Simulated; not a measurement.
# Bi_F (−1) in a 54-atom cell of KF (Fm-3m), part 2 of 2

One charge state (−1) of a substitutional impurity in KF (Fm-3m), run in a cell of 54 host atoms with 1 F taken out and 1 Bi put in.

Plane-wave PAW DFT, PBEsol; relaxation and single points of a defect supercell at fixed charge in a uniform background.

So far: Set-up; Geometry, PBEsol.

### Step 3. Levels and charges at this geometry

Level of this step: plane-wave PAW DFT, PBEsol; single point of a charged defect supercell on the structure relaxed with PBEsol; PAW set soft_1.

Defect states can disperse in a cell of this size, so the energy is taken again at a 2×2×2 shifted mesh, on the relaxed structure. This run also reports how far each state near the gap is spread, and the spin density at the nuclei.

The sampling is now a 2×2×2 shifted mesh.

File qm1_M1.point/input.yaml:

```yaml
crystal:
  checkpoint: "../qm1_M1.relax.run"
  host: checkpoint
total_charge: -1
basis:
  ecutwfc: 420
  xc_grid: 2
hamiltonian:
  xc: pbesol
  pseudopotentials: { kind: paw, paw: { folder: soft_1 }, xc_functional: pbe }
kpoints:
  mp_grid: { grid: [2, 2, 2], shift: [0.5, 0.5, 0.5] }
magnetization:
  spin_polarized: true
  initial_magnetization: 1
  spin_locking: { lock_magnetization: hard }
scf:
  occupations: { method: fermi_dirac, width: 0.01 }
  max_iter: 100
output:
  forces: true
  eigenvalues: true
  charged_corrections:
    epsilon: 2.02
    static_epsilon: 6.21
    defect_position: [0.5, 0.5, 0.5]
  eigenstates: { localisation: true }
  populations: true
  efg: {}
checkpoint:
  read: "../qm1_M1.relax.run"
  write: "../qm1_M1.point.run"
  compress: false
  write_wavefunctions: false
  write_every: 100000
```

Launch:

```bash
> dft run input.yaml --threads 4 --pin off --max-ram 7536MiB --backend cpu --events-out ev --progress --plain --runs-dir out
```

Numbers of over 12 decimals in the logs are rounded to 6 here.

Output:

```text
[...]
crystal.checkpoint: the structure is that of <dir>, a `relax` run, at its step 7: its result, under pbesol at a charge of -1 e; 54 atoms read, 0 with a starting moment; crystal.structure_sha256 for this input is
Bi: output.efg is read without spin–orbit coupling, which moves field gradients at and beside such atoms by some per cent and up to a factor of two; PAW files take it under magnetization.noncollinear and magnetization.spin_orbit
[...]
Crystal: 54 atoms, lattice volume = 1009.949 Å³
Basis set: ecut = 420 eV, 19795 PW (Γ), exchange–correlation on 160×160×160 points (8 copies of the dense FFT grid, shifted against one another)
Bands: 275, of which v1, the nominal top of the filled ones, is band 221 counted from 1 (220 counted from 0)
Symmetry: 1 space group operations
[...]
k-points: 4 of 8 (time reversal used)
[...]
Stability of the state it starts from, as read at its close in the collinear treatment: not read negative (Ritz values of 1 − χ₀K, real part plus size of imaginary part, from 0.48 to 0.57, by its mixing steps under no symmetry); [...]
Starting moments: Σ|m| = 1 μB on 54 of 54 sites; this step starts from the density that it was given
[...]
iter 1 solved again at ethr=1.07e-7 eV; its pass at ethr=3.10e-3 eV (dr2=4.71e-4 eV) is discarded
[...]
SCF iter   9: F=-74047.011456 eV  HF=-74047.011456 eV  |F-HF|=2.76e-10  |Δ(HF+E_count)|=   6.14e-9  Δρ=3.77e-7 (↑1.42e-7 ↓3.77e-7)  dr2=3.29e-9  dr2_m=3.73e-10  M=1.000 μB ∫|m|=1.082 μB  ethr=2.73e-12  ⟨swp⟩=3.5  Hψ=5344  notcnv=0
SCF 1 converged in 9 iterations: F = -74047.011456 eV  dr2 = 3.29e-9
[...]
SCF converged after 9 iterations
[...]
Magnetization: 1.0000 μB (221.0000 up, 220.0000 down)
Absolute magnetization: 1.0865 μB (∫|ρ↑−ρ↓|, with the PAW one-centre terms)
[...]
Per-site moments (μB) at R_I (Å): [(0.000111112, 1.026471), (2.3388773947804147e-5, 1.089475), (0.000119984, 1.062685), [... 51 left out ...]
Free energy (F): -74047.011456 eV
[...]
Internal energy: -74047.011364 eV  (E = F + TS)
E sigma→0 (E₀):  -74047.011410 eV
Entropy (-TS):   -0.000092 eV (-0.002 meV/atom)
Fermi energy:    6.616887 (↑ 7.305090, ↓ 6.616887) eV
[...]
--- Forces (eV/Å), atoms counted from 1 ---
  atom   1  K      0.00248178    -0.00051805    -0.00902943
  atom   2  F     -0.00306852    -0.00362264     0.00193172
  [... 13 atoms left out ...]
  atom  16  F      0.00334889    -0.00030993    -0.00010163
  [... 7 atoms left out ...]
  atom  24  F      0.00140633    -0.00006288    -0.00460828
  [... 3 atoms left out ...]
  atom  28  Bi    -0.00380532    -0.01287841     0.00463007
  atom  29  K     -0.00237532     0.00168657     0.01488233
  [... 3 atoms left out ...]
  atom  33  K      0.00010878    -0.01339801     0.00305554
  [... 1 atom left out ...]
  atom  35  K      0.01062188    -0.00085466     0.00438054
  [... 4 atoms left out ...]
  atom  40  F     -0.00414917     0.00241135     0.00161465
  [... 4 atoms left out ...]
  atom  45  K     -0.00748868    -0.00111093     0.00033906
  [... 1 atom left out ...]
  atom  47  K     -0.00271252     0.02900523     0.00234150
  [... 3 atoms left out ...]
  atom  51  K      0.00170949    -0.00048851    -0.00535260
  [... 3 atoms left out ...]
  max |Σ_I F_I| component: 1.51e-7 eV/Å
--- PAW observables at the nuclei: V_zz in 10²¹ V/m², potentials from the cell's mean, atoms counted from 1 ---
  [... 30 lines on atoms farther from the defect left out ...]
  atom  16  F  V_zz =    -0.694929   η = 0.7653   by run symmetry: allowed
            electrostatic potential = -736.630472 V   contact ρ = 3116.085462 e/Å³   contact ρ_s (e/Å³): all electrons +0.068813, valence +0.080556
  [... 14 lines on atoms farther from the defect left out ...]
  atom  24  F  V_zz =    -0.839859   η = 0.6498   by run symmetry: allowed
[...]
atom  28  Bi V_zz =  +161.697152   η = 0.0151   by run symmetry: allowed
[...]
atom  29  K  V_zz =    -4.305906   η = 0.0807   by run symmetry: allowed
[...]
atom  33  K  V_zz =    -3.309276   η = 0.0974   by run symmetry: allowed
[...]
atom  35  K  V_zz =    -3.924421   η = 0.0825   by run symmetry: allowed
[...]
atom  40  F  V_zz =    -0.694895   η = 0.8031   by run symmetry: allowed
[...]
atom  45  K  V_zz =    -3.931583   η = 0.0803   by run symmetry: allowed
[...]
atom  47  K  V_zz =    -3.308591   η = 0.0952   by run symmetry: allowed
[...]
atom  51  K  V_zz =    -4.324219   η = 0.0793   by run symmetry: allowed
[...]
--- Charged-cell corrections in eV (Makov–Payne, q = -1.000 e, ε = 2.020 of the electrons, 6.210 with the ions) ---
[...]
E_corr1          = +1.026070  (monopole, q²α_M/2εL)
  F Makov-Payne    = n/a  (the rows are of the electrons' constant alone; dft place-levels tells what screens the charge)
[...]
--- Band table (eV; the first three rows and the last of 8) ---
[...]
[... further k-points left out ...]
--- Löwdin populations: 54 sites ---
  site symbol       q [e]    m [muB]
     0      K      8.1459     0.0001
     1      F      7.7742     0.0001
  [... 13 atoms left out ...]
    15      F      7.7730     0.0047
  [... 7 atoms left out ...]
    23      F      7.7735     0.0037
  [... 3 atoms left out ...]
    27     Bi     16.2181     0.8731
    28      K      8.1915     0.0040
  [... 3 atoms left out ...]
    32      K      8.1790     0.0164
  [... 1 atom left out ...]
    34      K      8.1864     0.0090
  [... 4 atoms left out ...]
    39      F      7.7730     0.0048
  [... 4 atoms left out ...]
    44      K      8.1866     0.0088
  [... 1 atom left out ...]
    46      K      8.1786     0.0164
  [... 3 atoms left out ...]
    50      K      8.1914     0.0041
  [... 3 atoms left out ...]
  spilling = 0.005422 (of n_electrons = 441.000000)
```

Wall time 2.1 min (4 threads of Intel Xeon Platinum 8488C (Sapphire Rapids), shared host); peak memory 5.4 GiB; 7.3 min of CPU time.

Under PBEsol at a 2×2×2 shifted mesh the largest force component on this structure is 0.03 eV/Å.

From eigenstates.tsv, first k-point; energies on the run's zero. The participation number counts the atoms that a state is spread over, of 54; bands count from 0.

```tsv
spin	band	energy (eV)	occupation	participation	largest share on	share
down	214	1.757	1.00	13.0	F34	0.17
down	215	1.797	1.00	7.1	F46	0.24
down	216	1.807	1.00	8.7	F30	0.17
down	217	1.825	1.00	5.6	F44	0.28
down	218	6.525	1.00	2.8	Bi28	0.58
down	219	6.545	1.00	2.7	Bi28	0.59
down	220	6.716	0.00	2.7	Bi28	0.60
down	221	8.255	0.00	53.1	F2	0.02
down	222	9.575	0.00	51.4	F2	0.03
down	223	10.076	0.00	46.5	K5	0.03
down	224	10.089	0.00	46.8	K47	0.03
up	215	1.796	1.00	6.7	F46	0.25
up	216	1.807	1.00	8.5	F30	0.18
up	217	1.825	1.00	5.6	F44	0.28
up	218	5.687	1.00	2.5	Bi28	0.62
up	219	6.319	1.00	2.7	Bi28	0.60
up	220	6.353	1.00	2.7	Bi28	0.59
up	221	8.242	0.00	53.1	F2	0.02
up	222	9.565	0.00	51.4	F4	0.03
up	223	10.053	0.00	43.6	K33	0.04
up	224	10.069	0.00	46.0	K45	0.03
up	225	10.090	0.00	46.1	K51	0.04
```

Under PBEsol at the first k-point of a 2×2×2 shifted mesh, the highest filled state is spin down, spread over 3 of 54 atoms, and the lowest empty one, 0.17 eV above it, is spin down, spread over 3 of 54 atoms.

Löwdin populations of the atoms near the centre, and their excess over far atoms of the same element, which can also hold differences between inequivalent host sites (the log counts sites from 0):

```tsv
atom	distance from the centre (Å)	electrons	excess
Bi28	0.01	16.218	-
K33	3.01	8.179	0.034
K47	3.02	8.179	0.034
K35	3.03	8.186	0.042
K45	3.03	8.187	0.042
K29	3.04	8.192	0.047
K51	3.04	8.191	0.047
F16	3.86	7.773	-0.003
```

The largest moments in the atoms' spheres: Bi28 0.35, K47 0.01, K33 0.01, K35 0.01, K45 0.01, F40 0.01 μB.

Isotropic hyperfine couplings from the contact spin densities (Fermi contact term with core polarisation, no dipolar part), the largest:

```tsv
atom	isotope	distance from the centre (Å)	contact spin density (e/Å³)	A (MHz)
Bi28	209Bi	0.01	-8.98	-972.5
F40	19F	3.87	0.0703	43.9
F16	19F	3.86	0.0688	42.9
F24	19F	3.88	0.0500	31.2
F32	19F	3.88	0.0495	30.9
K47	39K	3.02	0.662	20.5
K33	39K	3.01	0.655	20.3
F34	19F	3.90	0.0321	20.0
F22	19F	3.91	0.0315	19.6
F42	19F	5.45	0.0166	10.3
```

From the caveats of place-levels on the PBEsol run of this state at a 2×2×2 shifted mesh, each cut to its opening words:

- charge −1 (1 μB): its alignment with the host at atomic sites is doubtful: the cell is too small to show whether the defect's potential has decayed: take a larger one

### Step 4. What came out

```
charge                                                                 : −1
total moment                                                           : 1.00 μB, locked in the input
energy gained in the first finished relaxation of this state as set up : 4.13 eV, from the randomly displaced start
largest displacement from the ideal sites                              : 0.39 Å
neighbours of Bi28                                                     : K 3.01, K 3.02, K 3.03, K 3.03, K 3.04, K 3.04 Å
correction by place-levels, image charge and alignment (PBEsol)        : -0.08 eV
move of Bi28 off its site                                              : 0.01 Å
highest filled state at the first k-point                              : spin down, spread over 3 of 54 atoms
lowest empty state at the first k-point                                : 0.17 eV above it, spin down, spread over 3 of 54 atoms
largest contact hyperfine coupling                                     : -973 MHz (209Bi, Bi28)
```

At charge −1 the cell relaxes by 4.13 eV from its start (a figure that depends in part on that start) in its first finished relaxation; after the last one (PBEsol) atoms stand up to 0.39 Å from the ideal sites; at the first k-point the highest filled state is spread over 3 of 54 atoms and the lowest empty one lies 0.17 eV above it. place-levels (PBEsol) holds charge −1 at 1 μB, and puts (0/−1) at 4.70 eV and (−1/−2) at 5.90 eV above the valence top, with a gap of 6.15 eV. The energy fell by 4.131 eV from the randomly displaced start; against the sites as typed, K51 ends farthest off, by 0.39 Å, once the mean shift is taken out. Against a neutral run at the same places, place-levels reads the difference in charge as narrow (1.42 Å where it is widest against the cell, wide from 1.59 Å); the carrier so read can be that of either run. Keep in mind: PBEsol makes the gap too small and tends to spread out bound carriers; spin–orbit coupling, which can matter with heavy atoms, is left out.

[Logs are printed without paths, hosts, clocks, repeated set-up lines and the standing remarks that a program may print on its own settings, such as how far it seeks lower states.]

[Hosts, paths, dates, database ids (printed as entryN), source tags and the programs' standing remarks are cut or masked in the printed files.]

[A defect's name tells the site on which it was built; relaxed atoms can leave that site.]

[For some hosts the program warned that the k-mesh of the response run may be too coarse for force constants and the static dielectric constant; such warnings are not shown here.]
